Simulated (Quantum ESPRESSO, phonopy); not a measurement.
## SrO: pressure against volume, fitted and tested on a withheld row

The database entry behind the starting cell differs from later determinations by our own check (about 0.5 % short), so it need not match the best structure at ambient conditions.

System: SrO, 1 Sr and 1 O in the cell, space group Fm-3m. From the study “SrO (Fm-3m): phonons against volume”.

Method: DFT PBE, scalar-relativistic, plane waves, GBRV ultrasoft pseudopotentials (Quantum ESPRESSO 7.5). Settings shared by all rows: cutoff 45 Ry. The q-mesh is coarse, and the expansion can converge slowly with it.

Results; the value marked ? is withheld:

```
volume (Å³/atom)  pressure (GPa)
          17.007           2.745
           17.27               ?
          17.533          -0.017
          17.796          -1.237
          18.059          -2.359
          18.409          -3.720
```

Fit the rows given and predict the pressure at volume = 17.27 Å³/atom.

**Law.** The bulk modulus is B = −dP/d ln V, and it changes with volume, so the pressure is fitted as a parabola in u = ln(V/17.796). In symbols, P = c0 + c1 u + c2 u², with pressure in GPa.

**Fit.** Least squares on 5 rows gives c0 = -1.23718, c1 = -79.4662 and c2 = 183.513.

```
volume (Å³/atom)          u  computed      fit  computed − fit
          17.007  -0.045349     2.745   2.7439          0.0011
          17.533  -0.014889    -0.017  -0.0133         -0.0037
          17.796          0    -1.237  -1.2372          0.0002
          18.059    0.01467    -2.359  -2.3635          0.0045
          18.409   0.033866    -3.720  -3.7179         -0.0021
```

At V = 17.796, where u = 0, the slope gives B = −dP/d ln V = 79.5 GPa. The fit crosses zero pressure at u = -0.015, V = 17.53 Å³/atom.

**Prediction.** At volume = 17.27 Å³/atom, u = -0.030003, so the law predicts 1.3122 GPa. The computed value is 1.308 GPa, 0.0042 below the prediction (0.3 % of it). The row lies between fitted rows, so this is an interpolation. The miss is 1.5 times the rms residual of the fit, 0.0028.

Measured cost of this study's runs, whether or not they are used above (PBE, SrO, cutoff 45 Ry), on shared hosts:

| program | run | atoms | k-mesh | supercell | hardware | runs | wall time |
| --- | --- | --- | --- | --- | --- | --- | --- |
| Quantum ESPRESSO's pw.x | SCF | 2 | 6×6×6 | – | 4 MPI ranks of Intel Xeon 6975P-C (Granite Rapids) | 1 | 2.3 s |
| Quantum ESPRESSO's pw.x | cell relaxation | 2 | 8×8×8 | – | 4 MPI ranks of Intel Xeon 6975P-C (Granite Rapids) | 1 | 10 s |
| Quantum ESPRESSO's pw.x | SCF | 2 | 8×8×8 | – | 4 MPI ranks of Intel Xeon 6975P-C (Granite Rapids) | 6 | 3.6 to 4.4 s each |
| Quantum ESPRESSO's ph.x | phonons by linear response | 2 | 8×8×8 | – | 4 MPI ranks of Intel Xeon 6975P-C (Granite Rapids) | 6 | 25 to 28 s each |
| Quantum ESPRESSO's pw.x | SCF | 16 in the unit cell | 3×3×3 | 2×2×2 | 2 MPI ranks of Intel Xeon 6975P-C (Granite Rapids) | 7 | 80 s to 1.8 min each |

Each time is that of one step. Some steps read the files of earlier runs, which need not all be listed here.

[Logs are printed without paths, hosts, clocks, repeated set-up lines and the standing remarks that a program may print on its own settings, such as how far it seeks lower states.]

[Hosts, paths, dates, database ids (printed as entryN), source tags and the programs' standing remarks are cut or masked in the printed files.]

[A step with changed settings may run another functional than the one named; its input shows which.]
